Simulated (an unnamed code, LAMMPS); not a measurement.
**What do other settings change for Al2O3 with crystalline order left by the classical run (155 atoms)?**

Density of this cell: 3.36 g/cm³. The cell holds 155 atoms: 62 Al and 93 O. Its edges and angles: a = 11.604 Å, b = 11.604 Å, c = 11.604 Å, α = 90.0°, β = 90.0°, γ = 90.0°. 155 atoms (62 Al, 93 O) placed at random at 3.36 g/cm³, melted at 5000 K for 10 ps at fixed volume with the Morse and Coulomb pair potential with partial charges (Pedone, Malavasi, Menziani, Cormack and Segre, J. Phys. Chem. B 110, 11780 (2006)). Quenched from 5000 K to 300 K at 20 K/ps and fixed volume, held 5 ps, then minimised at fixed cell.

Geometry: as in the input.

Reference run: Kohn-Sham DFT, PBE, PAW (set soft_2), plane waves (unnamed code), cutoff 420 eV, Γ point, fixed occupations.

```
r.m.s. force component                           : 0.4072 eV/Å
pressure                                         : 1.652 GPa
gap (highest filled to lowest empty level) : 3.58 eV
SCF cycles                                       : 9
time                                             : 45 s on 4 threads of Arm Neoverse V1, shared host
```

Q: Estimate how much each variant changes the results, and its time and memory.
- functional HSE06
- functional r2SCAN (500 eV)
- functional LDA
- functional PBE0
- functional PBEsol
- hamiltonian.xc = "lda"

Each row is set against the plane-wave reference (Kohn-Sham DFT, PBE, PAW (set soft_2), plane waves; r.m.s. force component 0.407 eV/Å). Times are for 4 threads of Arm Neoverse V1, shared host. The reference's time includes grids, which some other runs skip.

| run | Δ force, r.m.s. (meV/Å) | share of r.m.s. force (%) | Δ pressure (GPa) | Δ gap (eV) | cycles | time | host memory (GiB) |
| --- | --- | --- | --- | --- | --- | --- | --- |
| reference | - | - | - | - | 9 | 45 s | 2.3 |
| functional HSE06 | 82.5 | 20.3 | -6.51 | 1.73 | 15 | 10 min | 6.5 |
| functional r2SCAN (500 eV) | 63.6 | 15.6 | -6.02 | 0.735 | 9 | 85 s | 4.7 |
| functional LDA | 84.3 | 20.7 | -9.86 | -0.0836 | 9 | 37 s | 2.1 |
| functional PBE0 | 82.4 | 20.2 | -6.59 | 2.48 | 16 | 10 min | 6.5 |
| functional PBEsol | 24.3 | 5.98 | -4.26 | -0.0984 | 9 | 38 s | 2.3 |
| hamiltonian.xc = "lda" | 84.3 | 20.7 | -9.86 | -0.0836 | 9 | 37 s | 2.1 |

Among the changes of functional, dispersion, potentials or spin set against this reference that can be judged, functional LDA moves the forces most, by 84 meV/Å r.m.s. (21 %). Left aside here: hamiltonian.xc = "lda" (84 meV/Å). The gap changes by +1.73 eV with HSE06. 

[Logs are printed without paths, hosts, clocks, repeated set-up lines and the standing remarks that a program may print on its own settings, such as how far it seeks lower states.]

[Hosts, paths, dates, database ids (printed as entryN), source tags and the programs' standing remarks are cut or masked in the printed files.]
